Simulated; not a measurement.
# ScOF (P2_1/c):H_i (+1), local modes and isotope shifts

Which modes are local to H_i in ScOF (P2_1/c), and how do they shift with mass?

Program: an electronic-structure code. Level of theory: plane-wave PAW DFT, PBEsol; finite-displacement force constants among the atoms nearest to a defect, the others at rest. Results are calculated unless marked as measured.

### 1. The starting structure

The cell holds 49 atoms: 16 Sc, 16 O, 16 F and 1 H. Cell: a = 9.451 Å, b = 8.407 Å, c = 9.451 Å, α = 109.8°, β = 114.3°, γ = 108.8°. It derives from ScOF (space group P2_1/c). Nearest the centre at fractional (0.500, 0.426, 0.547): H49 at 0.73 Å, O32 at 0.92 Å, Sc1 at 1.62 Å, O21 at 2.02 Å, F43 at 2.07 Å, O17 at 2.08 Å, Sc7 at 2.32 Å, Sc12 at 2.33 Å. The cell carries charge +1.

The cell's shortest repeat is 8.4 Å.

### 2. Vibrational modes, charge +1

Displacing only the atoms next to the defect is far cheaper than the whole cell and serves for modes that stay there; each atom costs up to six self-consistent solves.

The 5 atoms nearest to the defect's light atom are displaced in turn, the others stay at rest.

File phon.qp1/input.yaml:

```yaml
crystal:
  lattice:
    - [-6.0530124, 5.12448978, 5.14087464]
    - [4.25451339, -5.12448978, 5.1297129]
    - [6.0530124, 5.12448978, -5.14087464]
  atoms:
    - { symbol: Sc, position: [0.36731227089, 0.49098650403, 0.5786736482] }
    - { symbol: Sc, position: [0.37592018424, 0.98965842844, 0.08193986662] }
    - { symbol: Sc, position: [0.88108880632, 0.49387490738, 0.08837543525] }
    - { symbol: Sc, position: [0.88332720417, 0.9974068262, 0.58353382638] }
    - { symbol: Sc, position: [0.09019226206, 0.2599879813, 0.13849718666] }
    - { symbol: Sc, position: [0.09135450294, 0.76382765264, 0.64086213666] }
    - { symbol: Sc, position: [0.59289893689, 0.24200757807, 0.65471319003] }
    - { symbol: Sc, position: [0.59041383866, 0.76337391571, 0.13717172534] }
    - { symbol: Sc, position: [0.11994999256, 0.0128100944, 0.41786801972] }
    - { symbol: Sc, position: [0.1176532874, 0.51048704659, 0.91893059477] }
    - { symbol: Sc, position: [0.61761685323, 0.00696014437, 0.92046806002] }
    - { symbol: Sc, position: [0.6263647512, 0.52621875585, 0.40322127798] }
    - { symbol: Sc, position: [0.40387889794, 0.24214098244, 0.86057904143] }
    - { symbol: Sc, position: [0.40306779143, 0.73782107623, 0.35801916376] }
    - { symbol: Sc, position: [0.90515485271, 0.2415303301, 0.35988238392] }
    - { symbol: Sc, position: [0.91142359825, 0.74268172708, 0.8620432957] }
    - { symbol: O, position: [0.38302713085, 0.28135269713, 0.64631067844] }
    - { symbol: O, position: [0.37562286927, 0.77875961902, 0.14464526258] }
    - { symbol: O, position: [0.87817939057, 0.27673173843, 0.14526910245] }
    - { symbol: O, position: [0.8776105068, 0.78221227599, 0.64472541124] }
    - { symbol: O, position: [0.36889223008, 0.47264520235, 0.34963315493] }
    - { symbol: O, position: [0.36361408963, 0.97185855495, 0.85222083487] }
    - { symbol: O, position: [0.86100991017, 0.47239065066, 0.85188225711] }
    - { symbol: O, position: [0.86732648999, 0.975153091, 0.35007507766] }
    - { symbol: O, position: [0.12101218951, 0.22648644301, 0.35683466976] }
    - { symbol: O, position: [0.11618893775, 0.72125988593, 0.85406342724] }
    - { symbol: O, position: [0.61937594022, 0.22130351524, 0.8630132149] }
    - { symbol: O, position: [0.62093182805, 0.73005960892, 0.35179958595] }
    - { symbol: O, position: [0.13275642228, 0.03198691861, 0.6489154912] }
    - { symbol: O, position: [0.13008586917, 0.52850182717, 0.14946672726] }
    - { symbol: O, position: [0.62957935733, 0.02988579927, 0.14999442104] }
    - { symbol: O, position: [0.62434035181, 0.52241897157, 0.63555379385] }
    - { symbol: F, position: [0.48608729878, 0.29967748203, 0.13169110401] }
    - { symbol: F, position: [0.48230650135, 0.79581375988, 0.63269707965] }
    - { symbol: F, position: [0.98293086906, 0.30068328714, 0.63297866816] }
    - { symbol: F, position: [0.99241367544, 0.80237097819, 0.13556035859] }
    - { symbol: F, position: [0.33174280304, 0.45291893678, 0.93846492386] }
    - { symbol: F, position: [0.33307177001, 0.94681508361, 0.44568588402] }
    - { symbol: F, position: [0.8295064796, 0.45272307141, 0.43545156731] }
    - { symbol: F, position: [0.83057354969, 0.9462266715, 0.93639425596] }
    - { symbol: F, position: [0.01193395007, 0.20362461948, 0.86767583357] }
    - { symbol: F, position: [0.00838822247, 0.70282997282, 0.36810694036] }
    - { symbol: F, position: [0.5051361719, 0.20126357244, 0.37246329603] }
    - { symbol: F, position: [0.51059230339, 0.70007171705, 0.86566197417] }
    - { symbol: F, position: [0.16291193434, 0.04831385296, 0.05938490634] }
    - { symbol: F, position: [0.16135095471, 0.55007567526, 0.56190185965] }
    - { symbol: F, position: [0.66501858112, 0.04437275452, 0.56664585903] }
    - { symbol: F, position: [0.66473003505, 0.55119116341, 0.06247011546] }
    - { symbol: H, position: [0.54856783691, 0.38514621416, 0.51927332962] }
  host:
    repeats: [1, 1, 1]
    atoms:
      - { symbol: Sc, position: [0.38002762, 0.48988169, 0.58187465] }
      - { symbol: Sc, position: [0.38002762, 0.98988169, 0.08187465] }
      # ... 46 more atoms of the perfect host
total_charge: 1
basis:
  ecutwfc: 420
  xc_grid: 2
hamiltonian:
  xc: pbesol
kpoints:
  mp_grid: { grid: [1, 1, 1] }
scf:
  occupations: { method: fermi_dirac, width: 0.01 }
  max_iter: 100
output: {}
checkpoint:
  read: "../qp1.relax_smeared.run"
  write: "../phon.qp1.run"
  compress: false
  write_wavefunctions: false
  write_every: 100000
phonons:
  supercell: [1, 1, 1]
  displaced_sites: [6, 11, 31, 42, 48]
```

On the command line:

```console
> dft run input.yaml --threads 4 --pin off --max-ram 7536MiB --backend cpu --events-out ev --progress --plain --runs-dir out
```

Numbers of over 12 decimals in the logs are rounded to 6 here.

Output:

```text
[... repeated set-up lines and file paths are left out, and long positions are rounded to six places ...]
Engine: dft, x86_64-unknown-linux-gnu
Pseudopotentials: kind: paw
Pseudopotential: Sc, paw, valence charge 11, recommended cutoff 420 eV (normal), Sc.paw
Pseudopotential: O, paw, valence charge 6, recommended cutoff 420 eV (normal), O.paw
Pseudopotential: F, paw, valence charge 7, recommended cutoff 420 eV (normal), F.paw
Pseudopotential: H, paw, valence charge 1, recommended cutoff 420 eV (normal), H.paw
Functional definition: PBEsol
  exchange = pbesol_x
  correlation = pbesol_c
Crystal: 49 atoms, lattice volume = 542.398 Å³
Basis set: ecut = 420 eV, 10587 PW (Γ), exchange–correlation on 128×120×128 points (8 copies of the dense FFT grid, shifted against one another)
Bands: 241, of which v1, the nominal top of the filled ones, is band 192 counted from 1 (191 counted from 0)
Symmetry: 1 space group operations
k-points: 1
Non-local potential: Sc, projectors of the file, l = 0: 3, l = 1: 2, l = 2: 3, l = 3: 1
Non-local potential: O, projectors of the file, l = 0: 2, l = 1: 2, l = 2: 1
Non-local potential: F, projectors of the file, l = 0: 2, l = 1: 2, l = 2: 1
Non-local potential: H, projectors of the file, l = 0: 2, l = 1: 1
PAW form: soft (Blöchl's): semilocal exchange-correlation on the pseudo side does not see the compensation charge
PAW frozen core: Sc, regenerated for the run's functional, and the local potential with it (the file was generated under x = pbe(κ = 0.804, μ = 0.219515), c = pbe(β = 0.066725))
PAW frozen core: O, regenerated for the run's functional, and the local potential with it (the file was generated under x = pbe(κ = 0.804, μ = 0.219515), c = pbe(β = 0.066725))
PAW frozen core: F, regenerated for the run's functional, and the local potential with it (the file was generated under x = pbe(κ = 0.804, μ = 0.219515), c = pbe(β = 0.066725))
PAW one-centre angular grid: Sc, 590 points (default); XC on 64 Gauss nodes
PAW one-centre angular grid: O, 110 points (default); XC on 64 Gauss nodes
PAW one-centre angular grid: F, 110 points (default); XC on 64 Gauss nodes
PAW one-centre angular grid: H, 110 points (default); XC on 64 Gauss nodes
Initial density: read from a saved state, or passed on in memory by an earlier SCF of this step, an earlier step, the calling program or the single point that the run made first
Initial wavefunctions: those read from a saved state, or passed on in memory by an earlier step or the calling program
Functional: x = pbesol(κ = 0.804, μ = 0.123457), c = pbesol(β = 0.046)
iter 1 solved again at ethr=5.20e-12 eV; its pass at ethr=3.10e-3 eV (dr2=2.00e-8 eV) is discarded
SCF iter   1: F=—  HF=-55684.417869 eV  |F-HF|=—  |Δ(HF+E_count)|=         —  Δρ=1.81e-6  dr2=2.00e-8  ethr=5.20e-12  ⟨swp⟩=4.0  Hψ=693  notcnv=0
preconditioner: auto → Resta (q_TF=auto, 2.576 Å⁻¹)  ε∞=3.9  [insulator: Δε(μ)=4.658 eV  Ē_g=17.652 eV  σ=0.010 eV  W_gap=1.00  n_scr=154 (ndim 8)  ℏωp=29.9 eV  f_vac=0.062  D(μ)=0.00/eV (n_scr^D=0)  ε∞_Penn≈3.9]
SCF iter   2: F=—  HF=-55684.417869 eV  |F-HF|=—  |Δ(HF+E_count)|=   3.11e-9  Δρ=1.07e-6  dr2=8.36e-9  ethr=5.20e-12  ⟨swp⟩=2.0  Hψ=336  notcnv=0
SCF iter   3: F=—  HF=-55684.417869 eV  |F-HF|=—  |Δ(HF+E_count)|=   4.15e-9  Δρ=9.85e-7  dr2=4.95e-9  ethr=2.18e-12  ⟨swp⟩=2.0  Hψ=353  notcnv=0
SCF iter   4: F=—  HF=-55684.417869 eV  |F-HF|=—  |Δ(HF+E_count)|=  1.46e-10  Δρ=1.32e-7  dr2=9.24e-11  ethr=1.29e-12  ⟨swp⟩=2.0  Hψ=350  notcnv=0
SCF iter   5: F=-55684.417869 eV  HF=-55684.417869 eV  |F-HF|=7.28e-12  |Δ(HF+E_count)|=  3.64e-11  Δρ=8.68e-8  dr2=3.33e-11  ethr=1.00e-12  ⟨swp⟩=5.0  Hψ=710  notcnv=0
SCF 1 converged in 5 iterations: F = -55684.417869 eV  dr2 = 3.33e-11
[...]
SCF 2 converged in 9 iterations: F = -55684.417844 eV  dr2 = 2.13e-12
[...]
SCF 3 converged in 5 iterations: F = -55684.417837 eV  dr2 = 2.14e-12
[...]
SCF 4 converged in 9 iterations: F = -55684.417856 eV  dr2 = 1.53e-12
[...]
SCF 5 converged in 5 iterations: F = -55684.417856 eV  dr2 = 1.54e-12
[...]
SCF 6 converged in 9 iterations: F = -55684.417857 eV  dr2 = 2.34e-12
[...]
SCF 7 converged in 5 iterations: F = -55684.417857 eV  dr2 = 1.53e-12
[...]
SCF 8 converged in 9 iterations: F = -55684.417815 eV  dr2 = 3.50e-12
[...]
SCF 9 converged in 6 iterations: F = -55684.417789 eV  dr2 = 1.03e-12
[...]
SCF 10 converged in 8 iterations: F = -55684.417842 eV  dr2 = 5.01e-12
[...]
SCF 11 converged in 4 iterations: F = -55684.417854 eV  dr2 = 4.36e-12
[...]
SCF 12 converged in 9 iterations: F = -55684.417845 eV  dr2 = 1.22e-12
[...]
SCF 13 converged in 5 iterations: F = -55684.417812 eV  dr2 = 9.60e-13
[...]
SCF 14 converged in 10 iterations: F = -55684.417811 eV  dr2 = 1.03e-12
[...]
SCF 27 converged in 5 iterations: F = -55684.417819 eV  dr2 = 2.36e-12
[...]
SCF 28 converged in 10 iterations: F = -55684.417807 eV  dr2 = 1.66e-12
[...]
SCF 29 converged in 5 iterations: F = -55684.417821 eV  dr2 = 2.45e-12
[...]
SCF 30 converged in 10 iterations: F = -55684.417813 eV  dr2 = 1.62e-12
[...]
SCF 31 converged in 5 iterations: F = -55684.417810 eV  dr2 = 1.79e-12
SCF converged after 5 iterations
Free energy (F): -55684.417869 eV
Harris-Foulkes:  -55684.417869 eV  (|F-HF|=7.28e-12)
Internal energy: -55684.417869 eV  (E = F + TS)
E sigma→0 (E₀):  -55684.417869 eV
Fermi energy:    9.792114 eV
--- Per-component energies (eV) ---
  E_band       = -2826.875295
  E_kinetic    = 10340.566948
  E_local      = -26137.520372  (includes V_loc(G=0)·N_el)
  E_nonlocal   = 3218.549906
  E_hartree    = 9213.064442
  E_xc         = -4119.650324
  E_vxc        = -5232.116318  (∫ρ·V_xc dr)
  E_paw        = -20426.446305  (= ΣΔE_a)
  E_vpaw       = -3442.555686  (= ΣTr[D̂ρ^β])
  E_aug_tail   = 0.071353  (compensation charges beyond the density's cutoff)
  E_ewald      = -27776.361606
  E_core_change = 3.308089  (= ΣΔE_core)
  E_smearing   = -0.000000  (= −TS)
  E_closure    = 0.000000  (closes the sum)
  E_deformation_potential = 17.875804  (in the stress; not in F)
  Σ components = -55684.417869   (vs F -55684.417869, Δ=0.00e0)
--- Forces (eV/Å), atoms counted from 1 ---
  atom   1  Sc     0.00065584    -0.00047281     0.00016832
  atom   2  Sc     0.00484958     0.00013940     0.00048332
  [... 4 atoms left out ...]
  atom   7  Sc    -0.00014923     0.00565926    -0.00723550
  [... 4 atoms left out ...]
  atom  12  Sc    -0.00105157    -0.00284841     0.00065350
  [... 4 atoms left out ...]
  atom  17  O      0.00136870    -0.00127995     0.00051211
  [... 3 atoms left out ...]
  atom  21  O      0.00065834     0.00320374     0.00118004
  [... 3 atoms left out ...]
  atom  25  O      0.00041575     0.00023119     0.00000797
  [... 6 atoms left out ...]
  atom  32  O     -0.00968086    -0.00375958    -0.00589924
  [... 1 atom left out ...]
  atom  34  F     -0.00053815     0.00067231    -0.00143585
  [... 8 atoms left out ...]
  atom  43  F      0.00136854    -0.00008073    -0.00008599
  [... 5 atoms left out ...]
  atom  49  H      0.00526569    -0.00234946     0.00673062
  max |Σ_I F_I| component: 2.69e-6 eV/Å
--- Band table (eV) ---
  k-point 0: bands = ["-39.6684", "-39.5877", "-39.5704", "-39.5375", [... 233 left out ...] "13.9830", "14.0211", "14.0549", "14.1128"]
--- Phonons: 30 displaced members + reference (amplitude 0.0025 Å, Σ member SCF iterations 215) ---
  symmetry images taken by strict's conditions (phonons.symmetry_images: auto; settled by no image being taken that strict refuses)
  force constants formed among 5 of 49 sites (Sc 6, Sc 11, O 31, F 42, H 48); the other 44 at rest. The modes move the named sites alone.
  the frequencies, the zero-point energy and the sums are of the block with the acoustic sum rule laid on its rows. Row sums over every site: 5.9e-4 eV/Å² at the most
  transpose residual: 4.1e-4 eV/Å²
  largest component of a force at the reference: 9.7e-3 eV/Å on a named site, 4.8e-3 eV/Å on a site at rest
  frequencies among the named sites at Γ of the cell (cm⁻¹): 180.24 198.80 242.72 270.75 295.33 300.56 313.22 338.96 352.68 385.95 441.44 488.24 824.40 1516.31 2975.13
  unstable modes among the named sites: 0
  frequencies as built, with no sum rule (cm⁻¹): 180.23 198.79 242.72 270.75 295.33 300.56 313.22 338.96 352.68 385.94 441.44 488.24 824.39 1516.32 2975.13
  zero-point energy: 0.565662 eV/cell   skipped modes (ω ≤ 0): 0
  not written: the harmonic force-constant file, the file of eigenvectors (these modes' are written with the force constants), the density of states and the dispersion, which are of every site
```

Wall time 1.9 min (4 threads of Intel Xeon Platinum 8259CL at 2.50GHz (Skylake/Cascade Lake), shared host); peak memory 0.94 GiB; 6.5 min of CPU time.

Reading the cycles: dr2 is the Hartree energy of the density residual (eV), the measure of convergence; HF is the Harris–Foulkes estimate of the energy, which meets the free energy F at convergence.

Frequencies (cm⁻¹): 180, 199, 243, 271, 295, 301, 313, 339, 353, 386, 441, 488, 824, 1516, 2975.

The highest modes, neighbours within 0.3 cm⁻¹ together, with the atoms that hold the largest share of the mass-weighted motion:

| mode (cm⁻¹) | modes | mostly on | share |
| --- | --- | --- | --- |
| 2975 | 1 | H49 | 0.93 |
| 1516 | 1 | H49 | 0.99 |
| 824 | 1 | H49 | 0.88 |
| 488 | 1 | O32 | 0.53 |
| 441 | 1 | O32 | 0.73 |
| 386 | 1 | O32 | 0.82 |
| 353 | 1 | Sc12 | 0.72 |
| 339 | 1 | Sc7 | 0.80 |
| 313 | 1 | 2 Sc atoms | 0.88 |
| 301 | 1 | 2 Sc atoms | 0.97 |
| 295 | 1 | 2 Sc atoms | 0.96 |
| 271 | 1 | 2 Sc atoms | 0.73 |

Displacements in the mode at 2975 cm⁻¹, the longest set to 1:

| atom | x | y | z |
| --- | --- | --- | --- |
| H49 | -0.81 | -0.26 | -0.52 |
| O32 | 0.05 | 0.02 | 0.03 |

The same force constants with one atom's mass changed (harmonic; one of equivalent atoms and modes; a selection: the three modes with most weight on each atom were tried, and rows pass where the shift fits the atom's share). 0.113 u is the muon, whose zero-point motion makes the harmonic value poor.

| atom | mass (u) | new mass (u) | mode (cm⁻¹) | with the new mass (cm⁻¹) | old over new |
| --- | --- | --- | --- | --- | --- |
| H49 | 1.008 | 0.113 | 2975 | 8609 | 0.346 |
| H49 | 1.008 | 0.113 | 1516 | 4494 | 0.337 |
| H49 | 1.008 | 2.014 | 2975 | 2174 | 1.368 |
| H49 | 1.008 | 2.014 | 1516 | 1080 | 1.404 |
| H49 | 1.008 | 2.014 | 824 | 626 | 1.317 |
| H49 | 1.008 | 3.016 | 2975 | 1834 | 1.623 |
| H49 | 1.008 | 3.016 | 1516 | 889 | 1.705 |
| H49 | 1.008 | 3.016 | 824 | 560 | 1.472 |
| O32 | 15.999 | 17.999 | 488 | 474 | 1.029 |
| O32 | 15.999 | 17.999 | 441 | 422 | 1.045 |
| O32 | 15.999 | 17.999 | 386 | 369 | 1.046 |

### 3. Results

```
atoms displaced      : 5
highest modes        : 2975, 1516, 824, 488 cm⁻¹
highest mode lies on : H49, share 0.93
```

The highest mode among the displaced atoms lies at 2975 cm⁻¹, with a share of 0.93 on H49. More than 3 % above the host's highest zone-centre mode (717 cm⁻¹, from a linear-response run of the host's unit cell, which may be at another functional or a lower cutoff, so it is good to some per cent) lie 2975 cm⁻¹ (H49), 1516 cm⁻¹ (H49), 824 cm⁻¹ (H49). A mode above the host's spectrum can't spread into the crystal, and holding atoms can only lower the highest mode, so that one is local unless the host has higher modes off the zone centre. In the relaxed cell the nearest neighbours of H49 are O32 at 1.01 Å, F43 at 1.47 Å and Sc12 at 2.03 Å. Deuterium moves the 2975 cm⁻¹ mode to 2174 cm⁻¹, a ratio of 1.368 against √2 = 1.414 for a hydrogen on a fixed wall. These values are harmonic: anharmonicity lowers a free stretch of hydrogen by some per cent, and for hydrogen in a short hydrogen bond or a bridge it is much larger. Limits: harmonic modes at zero temperature, the far atoms held, one cell of 49 atoms sampled at the zone centre, and PBEsol's own bond lengths, which move frequencies by a few per cent.

[Logs are printed without paths, hosts, clocks, repeated set-up lines and the standing remarks that a program may print on its own settings, such as how far it seeks lower states.]

[Hosts, paths, dates, database ids (printed as entryN), source tags and the programs' standing remarks are cut or masked in the printed files.]

[For some hosts the program warned that the k-mesh of the response run may be too coarse for force constants and the static dielectric constant; such warnings are not shown here.]
